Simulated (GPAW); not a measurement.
## AlN: second-harmonic generation and kin

How strongly does AlN double the frequency of light? The cell comes from an older database entry, whose edges can differ from later determinations, mostly by under a per cent.

Calculated with GPAW 26.7.0; DFT, PBE, plane-wave PAW (GPAW data sets), scalar-relativistic, independent-particle second-harmonic generation.

Report form: the programs' logs are mostly left out.

The database entry behind the starting cell differs from later determinations by our own check (inner coordinate u about 0.002 short), so it need not match the best structure at ambient conditions.

**1. Set-up**

The structure is hexagonal, space group P6_3mc (No. 186). The conventional cell has a = 3.113 Å, b = 3.113 Å, c = 4.981 Å, α = 90.00°, β = 90.00°, γ = 120.00°. Al has 4 N at 1.89 Å nearest. Nearest to N lie 4 Al at 1.89 Å. Farther neighbours and most contacts between anions are not listed.

As a file:

```
Al N
1.0
     3.11300    0.00000    0.00000
    -1.55650    2.69594    0.00000
     0.00000    0.00000    4.98100
Al N
2 2
Direct
  0.66667 0.33333 0.50000
  0.33333 0.66667 0.00000
  0.66667 0.33333 0.88000
  0.33333 0.66667 0.38000
```

**2. Ground state**

The self-consistent density comes first; it also tells whether there is a gap, which decides the occupations and the need for a Drude term.

This step: DFT, PBE, plane-wave PAW (GPAW data sets), scalar-relativistic, ground state (GPAW 26.7.0).

Contents of gs.py:

```python
from ase import Atoms
from ase.dft.bandgap import bandgap
from gpaw import GPAW, PW, FermiDirac

atoms = Atoms(['Al', 'Al', 'N', 'N'],
              cell=[[3.113000000011, 0.000000000000, 0.000000000000],
                    [-1.556500000006, 2.695937081990, 0.000000000000],
                    [0.000000000000, 0.000000000000, 4.981000000000]],
              scaled_positions=[[0.666666666667, 0.333333333333, 0.500000000000],
                                [0.333333333333, 0.666666666667, 0.000000000000],
                                [0.666666666667, 0.333333333333, 0.880000000000],
                                [0.333333333333, 0.666666666667, 0.380000000000]],
              pbc=[True, True, True])
atoms.calc = GPAW(mode=PW(500), xc='PBE', kpts={'size': (8, 8, 5), 'gamma': True},
                  occupations=FermiDirac(0.05), maxiter=150, txt='gs.txt')
print('energy (eV)', atoms.get_potential_energy())
print('Fermi level (eV)', atoms.calc.get_fermi_level())
print('valence electrons', atoms.calc.get_number_of_electrons())
print('gap (eV)', bandgap(atoms.calc, output=None)[0])
print('direct gap (eV)', bandgap(atoms.calc, direct=True, output=None)[0])
atoms.calc.write('gs.gpw')
```

Run with:

```
$ OMP_NUM_THREADS=1 python gs.py
```

Run time: 9.9 s. Hardware: 1 thread of Arm Neoverse V2, shared host; peak memory 0.15 GiB.

Numbers from this step:

| Quantity | Value |
| --- | --- |
| energy | -28.52 eV |
| Fermi energy | 7.090 eV |
| gap on the k-mesh | 4.135 eV |
| direct gap on the mesh | 4.135 eV |
| electrons | 16 |

There is a gap, 4.14 eV on this mesh (points off the mesh can give less).

**3. Momentum matrix elements**

First the matrix elements, on the mesh without point-group folding.

This step: DFT, PBE, plane-wave PAW (GPAW data sets), scalar-relativistic, bands at fixed density, momentum matrix elements (GPAW 26.7.0).

Contents of nlo.py:

```python
from ase.dft.bandgap import bandgap
from gpaw import GPAW, FermiDirac
from gpaw.nlopt.matrixel import make_nlodata

calc = GPAW('gs.gpw').fixed_density(kpts={'size': (10, 10, 6), 'gamma': False}, nbands=34, convergence={'bands': 28},
                                    occupations=FermiDirac(0.001), symmetry={'point_group': False, 'time_reversal': True}, txt='nlo.txt')
print('gap (eV)', bandgap(calc, output=None)[0])
print('direct gap (eV)', bandgap(calc, direct=True, output=None)[0])
print('top band over the Fermi level (eV)', min(calc.get_eigenvalues(kpt=k)[27] for k in range(len(calc.get_ibz_k_points()))) - calc.get_fermi_level())
calc.write('nlo.gpw', mode='all')
make_nlodata('nlo.gpw', ni=0, nf=28).write('mml.npz')
```

Run with:

```
$ OMP_NUM_THREADS=1 python nlo.py
```

Run time: 3.1 min. Hardware: 1 thread; peak memory 0.44 GiB.

Read-outs, printed or worked out from the files:

```
direct gap on the mesh : 4.541 eV
```

**4. Second-harmonic generation**

χ(2) couples two photons to one and vanishes in a crystal with a centre of inversion.

This step: DFT, PBE, plane-wave PAW (GPAW data sets), scalar-relativistic, independent-particle second-harmonic generation (GPAW 26.7.0).

Contents of shg.py:

```python
import numpy as np
from gpaw.mpi import world
from gpaw.nlopt.basic import NLOData
from gpaw.nlopt.shg import get_shg

nlodata = NLOData.load('mml.npz', comm=world)
w = np.linspace(0.05, 6, 121)
for pol in ['xxz', 'zxx', 'zzz']:
    x = get_shg(nlodata, freqs=w, eta=0.05, pol=pol, eshift=0, gauge='lg', out_name=f'shg_{pol}.npy')
    np.savetxt(f'shg_{pol}.txt', np.c_[w, x[1].real * 1e12, x[1].imag * 1e12], fmt='%.5g', header='eV, Re and Im chi(2) in pm/V')
```

Run with:

```
$ OMP_NUM_THREADS=1 python shg.py
```

Elapsed: 76 s, on 1 thread; peak memory 0.1 GiB.

Numbers from this step:

* largest chi(2) component at low energy: 8.853 pm/V
* largest chi(2) at a resonance: 216.2 pm/V

Sum at mesh points, not converged in k. Table of |χ(2)(−2ω;ω,ω)| by pump photon energy:

| pump photon energy (eV) | xxz (pm/V) | zxx (pm/V) | zzz (pm/V) |
| --- | --- | --- | --- |
| 0.2 | 1.03 | 0.330 | 8.89 |
| 0.4 | 1.05 | 0.338 | 9.03 |
| 0.6 | 1.08 | 0.350 | 9.26 |
| 0.8 | 1.13 | 0.368 | 9.61 |
| 1.0 | 1.19 | 0.390 | 10.1 |
| 1.2 | 1.28 | 0.413 | 10.7 |
| 1.4 | 1.39 | 0.430 | 11.6 |
| 1.6 | 1.54 | 0.421 | 12.7 |
| 1.8 | 1.74 | 0.329 | 14.3 |
| 2.0 | 2.05 | 0.304 | 16.6 |
| 2.2 | 2.97 | 5.01 | 20.8 |
| 2.4 | 4.98 | 11.0 | 24.4 |
| 2.6 | 7.01 | 3.88 | 27.6 |
| 2.8 | 9.72 | 7.91 | 31.5 |
| 3.0 | 19.8 | 12.7 | 56.7 |
| 3.2 | 35.7 | 33.2 | 75.0 |
| 3.4 | 28.7 | 27.3 | 55.6 |
| 3.6 | 30.6 | 49.2 | 95.8 |
| 3.8 | 22.0 | 48.8 | 77.5 |
| 4.0 | 36.8 | 30.7 | 70.6 |
| 4.2 | 27.9 | 48.2 | 57.6 |
| 4.4 | 37.8 | 58.7 | 33.2 |
| 4.6 | 38.1 | 62.3 | 58.9 |
| 4.8 | 18.6 | 71.5 | 69.7 |
| 5.0 | 35.0 | 69.9 | 35.6 |
| 5.2 | 42.4 | 65.9 | 54.6 |
| 5.4 | 39.2 | 44.3 | 39.3 |
| 5.6 | 48.7 | 50.9 | 77.8 |
| 5.8 | 57.5 | 50.9 | 183 |
| 6.0 | 70.2 | 102 | 152 |

**5. What came out**

```
largest chi(2) component at low energy (second-harmonic generation, zzz) : 8.85 pm/V
```

**Reading.** The largest component at low energy is 8.85 pm/V; the highest resonance of the components run reaches 216 pm/V on the program's fine grid, a height that hangs on mesh and broadening. Heights and fine structure depend on the k-mesh and the broadening typed. These are independent-particle sums without local fields or excitons, and a gap that is too small makes χ(2) too large. Far below the gap xxz and zxx should agree (Kleinman symmetry); they don't here, so these values are doubtful. Second-order sums converge slowly in k, and this mesh is coarse, so single components can be off by a large factor. Besides steps told in other documents, this task had 1 run with a known fault of program or setting; those not told in a step above aren't shown.

[Machine, clock and banner lines and Python warnings are left out of the logs.]

[Logs are printed without paths, hosts, clocks, repeated set-up lines and the standing remarks that a program may print on its own settings, such as how far it seeks lower states.]

[Hosts, paths, dates, database ids (printed as entryN), source tags and the programs' standing remarks are cut or masked in the printed files.]
